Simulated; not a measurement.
# Preparing MnSO4 (Cmcm) as a host crystal, part 2 of 5

Before any defect goes in: MnSO4 (Cmcm) at rest, and how it screens a charge.

Plane-wave PAW DFT, PBEsol+U; relaxation of the host's cell and atoms (the session's first sound run).

So far: The structure; Host cell relaxation. The relaxed cell has a, b, c = 5.280, 8.117, 6.839 Å (conventional setting).

### 3. Dielectric tensors of the host

The response to a uniform electric field gives the electronic dielectric tensor.

This step: plane-wave PAW DFPT, PBEsol+U; dielectric tensors, Born charges and zone-centre modes of the host.

Input file eps/input.yaml:

```yaml
crystal:
  lattice:
    - [2.6400159239, -4.0582685467, 1.12e-07]
    - [2.6400159239, 4.0582685467, -1.12e-07]
    - [0.0, -1.881e-07, 6.8390391632]
  atoms:
    - { symbol: Mn, position: [0.0, 0.0, 0.0], spin: 5.0 }
    - { symbol: Mn, position: [0.0, 0.0, 0.5], spin: -5.0 }
    - { symbol: S, position: [0.6477225008, 0.3522774992, 0.7499999985] }
    - { symbol: S, position: [0.3522774992, 0.6477225008, 0.2500000015] }
    - { symbol: O, position: [0.2297027371, 0.3072462974, 0.2499999965] }
    - { symbol: O, position: [0.7702972629, 0.6927537026, 0.7500000035] }
    - { symbol: O, position: [0.3072462974, 0.2297027371, 0.7500000035] }
    - { symbol: O, position: [0.6927537026, 0.7702972629, 0.2499999965] }
    - { symbol: O, position: [0.253544008, 0.746455992, 0.4299455104] }
    - { symbol: O, position: [0.7464559975, 0.2535440025, 0.9299454932] }
    - { symbol: O, position: [0.746455992, 0.253544008, 0.5700544896] }
    - { symbol: O, position: [0.2535440025, 0.7464559975, 0.0700545068] }
magnetization:
  spin_polarized: true
  initial_magnetization: 0
  spin_locking: { lock_magnetization: hard }
basis:
  ecutwfc: 420
hamiltonian:
  xc: pbesol
  hubbard: { sites: [{ species: Mn, l: d, u_eff: 4.0 }] }
kpoints:
  mp_grid: { grid: [6, 6, 4] }
scf:
  occupations: { method: fixed }
  max_iter: 100
phonons:
  method: dfpt
  dielectric: true
  rigid_motions: translations
```

Launch:

```console
> dft run input.yaml --threads 8 --pin off --max-ram 17899MiB --backend cpu --events-out ev --progress --plain --runs-dir out
```

Numbers of over 12 decimals in the logs are rounded to 6 here.

What it wrote:

```text
[...]
Crystal: 12 atoms, lattice volume = 146.545 Å³
Basis set: ecut = 420 eV, 2835 PW (Γ), exchange–correlation on 72×72×96 points (8 copies of the dense FFT grid, shifted against one another)
Bands: 57, of which v1, the nominal top of the filled ones, is band 45 counted from 1 (44 counted from 0)
Symmetry: 4 space group operations
[...]
k-points: 47 of 144
[...]
Starting moments: Σ|m| = 10 μB on 2 of 12 sites
[...]
SCF 1 converged in 12 iterations: F = -13990.135018 eV  dr2 = 2.24e-8
[...]
a single point of the input's cell can leave the moments in the input for a lower state (scf.lower_state_search): this run first made a single point of its cell. [...]
k-points: 76 of 144 (irreducible under 1 space group operation, time reversal used)
[...]
Starting moments: Σ|m| = 10 μB on 2 of 12 sites; this step starts from the density that it was given
[...]
SCF iter   5: F=-13990.135018 eV  HF=-13990.135018 eV  |F-HF|=2.55e-11  |Δ(HF+E_count)|=   1.29e-9  Δρ=1.03e-7 (↑1.03e-7 ↓9.94e-8)  dr2=4.73e-11  dr2_m=1.93e-12  M=0.000 μB ∫|m|=9.803 μB  ethr=1.00e-12  ⟨swp⟩=12.9  Hψ=57742  notcnv=0
SCF 2 converged in 5 iterations: F = -13990.135018 eV  dr2 = 4.73e-11
NSCF: frozen V_eff on 2 k-points
[...]
DFPT response loops at q = (0, 0, 0) (fractional): preconditioner auto → Resta (q_TF=auto, 2.515 Å⁻¹)  ε∞=3.7 (no band partly filled); β = 1.00, the filter's whole step (`scf.mixing.beta` (0.30) is not read by the response loops at its default; [...]
DFPT response loops at Γ: preconditioner auto → Resta (q_TF=auto, 2.515 Å⁻¹)  ε∞=3.7 (no band partly filled); β = 1.00, the filter's whole step (`scf.mixing.beta` (0.30) is not read by the response loops at its default; [...]
SCF converged after 5 iterations
Magnetization: 0.0000 μB (45.0000 up, 45.0000 down)
Absolute magnetization: 9.8050 μB (∫|ρ↑−ρ↓|, with the PAW one-centre terms)
[...]
Per-site moments (μB) at R_I (Å): [(4.206913, 0.871585), (-4.206913, 0.871585), (3.6950415724347774e-9, 0.605787), [... 9 left out ...]
Free energy (F): -13990.135018 eV
[...]
Internal energy: -13990.135018 eV  (E = F + TS)
E sigma→0 (E₀):  -13990.135018 eV
Fermi energy:    5.344437 (↑ 5.344437, ↓ 5.344437) eV
[...]
--- Band table (eV; the first three rows and the last of 152) ---
[...]
[... further k-points left out ...]
Occupation matrices written to <dir>
--- Phonons (Γ-DFPT): 18 representative perturbations + reference (Σ response iterations 114) ---
  k mesh reduced under 1 symmetry operation, with k and −k counted as one. Each operation leaves every solved perturbation unchanged. A smaller set is not considered because the run has a Hubbard term
  ASR residual: 1.143e-4 → 0.000e0 eV/Å²; symmetrization residual: 1.367e-6 eV/Å²
  ASR residual per site (eV/Å²): 2.46e-5 3.94e-5 1.14e-4 1.14e-4 4.45e-5 4.45e-5 4.45e-5 4.45e-5 3.60e-5 6.92e-5 3.60e-5 6.92e-5
  Γ frequencies (cm⁻¹): 0.00 0.00 0.00 91.61 96.36 122.58 126.54 136.00 155.91 169.22 176.91 182.58 190.05 213.63 230.79 271.69 286.85 293.10 418.85 435.74 445.73 453.08 562.26 564.86 566.19 569.31 625.98 639.41 952.81 957.43 969.64 984.63 1085.84 1093.00 [...]
  ε∞ (high-frequency dielectric tensor):
        2.979204     0.000000     0.000000
        0.000000     2.966333     0.000000
        0.000000     0.000000     2.911680
  ε⁰ (static dielectric tensor: ions relaxed, cell fixed):
       13.109265    -0.000000    -0.000000
       -0.000000     6.686557    -0.000003
       -0.000000    -0.000003     7.644768
  ε⁰ − ε∞ (ionic part):
       10.130061    -0.000000    -0.000000
       -0.000000     3.720224    -0.000003
       -0.000000    -0.000003     4.733087
  softest optical mode at Γ: 91.61 cm⁻¹; the repairs (sum rule, projections) moved no ω² at Γ by more than (1.57 cm⁻¹)²
  Born effective charges Z* (e; rows j = field, columns β = displacement):
    site 0:
         2.53583    0.00000    0.00000
         0.00000    2.65613    0.36667
         0.00000   -0.38356    2.57019
    site 1:
         2.53583    0.00000    0.00000
         0.00000    2.65613   -0.36667
         0.00000    0.38356    2.57019
    site 2:
         4.15419    0.00000    0.00000
         0.00000    3.77707    0.00000
         0.00000    0.00000    3.44761
    site 3:
         4.15419    0.00000    0.00000
         0.00000    3.77707    0.00000
         0.00000    0.00000    3.44761
    site 4:
        -2.41147   -0.87140    0.00000
        -0.90014   -1.39031    0.00000
         0.00000    0.00000   -1.30225
    site 5:
        -2.41147   -0.87140    0.00000
        -0.90014   -1.39031    0.00000
         0.00000    0.00000   -1.30225
    site 6:
        -2.41147    0.87140   -0.00000
         0.90014   -1.39031    0.00000
        -0.00000    0.00000   -1.30225
    site 7:
        -2.41147    0.87140   -0.00000
         0.90014   -1.39031    0.00000
        -0.00000    0.00000   -1.30225
    site 8:
        -0.93354    0.00000    0.00000
         0.00000   -1.82629   -0.74248
         0.00000   -0.78553   -1.70665
    site 9:
        -0.93354    0.00000    0.00000
         0.00000   -1.82629    0.74248
         0.00000    0.78553   -1.70665
    site 10:
        -0.93354    0.00000    0.00000
[...]
site 11:
[...]
Z* charge neutrality: 2.549e-5 e pre-enforcement
  k-mesh period / interband length: 29.0 Å / 1.10 Å = 26.32 at k = (0.0000, 0.0000, 0.0000) (spin ↓), direct gap 4.700 eV — 14 or more, which is no proof of convergence
  optical modes at Γ without the LO–TO term, one row a degenerate level:
      ω (cm⁻¹)  modes    IR ((D/Å)²/amu)
[...]
optical modes at Γ + LO–TO along q̂ = [1.0000, 0.0000, 0.0000]:
      ω (cm⁻¹)  modes    IR ((D/Å)²/amu)
[...]
optical modes at Γ + LO–TO along q̂ = [0.0000, 1.0000, 0.0000]:
      ω (cm⁻¹)  modes    IR ((D/Å)²/amu)
[...]
optical modes at Γ + LO–TO along q̂ = [0.0000, 0.0000, 1.0000]:
      ω (cm⁻¹)  modes    IR ((D/Å)²/amu)
[...]
566.19      1             2.8606
        569.31      1             0.0000
        639.41      1             0.0000
        646.80      1             4.9053
        952.81      1             6.8773
        957.43      1             0.0000
        969.64      1             0.0000
        984.63      1            57.9042
       1085.84      1             0.0000
       1093.00      1            42.5953
       1215.34      1             0.0000
       1230.10      1            41.5556
```

Wall time 7.9 min (8 threads of Arm Neoverse V2, shared host); peak memory 8 GiB; 56 min of CPU time.

Electronic dielectric tensor:

```
2.98 0.00 0.00
0.00 2.97 0.00
0.00 0.00 2.91
```

Static dielectric tensor:

```
13.11  0.00  0.00
 0.00  6.69  0.00
 0.00  0.00  7.64
```

The principal values of the electronic dielectric tensor are 2.91, 2.97 and 2.98. The principal values of the static dielectric tensor are 6.69, 7.64 and 13.11.

(Continued in part 3 of 5.)

[Logs are printed without paths, hosts, clocks, repeated set-up lines and the standing remarks that a program may print on its own settings, such as how far it seeks lower states.]

[Hosts, paths, dates, database ids (printed as entryN), source tags and the programs' standing remarks are cut or masked in the printed files.]

[Runs of the host that timed out are not shown.]

[For some hosts the program warned that the k-mesh of the response run may be too coarse for force constants and the static dielectric constant; such warnings are not always shown.]
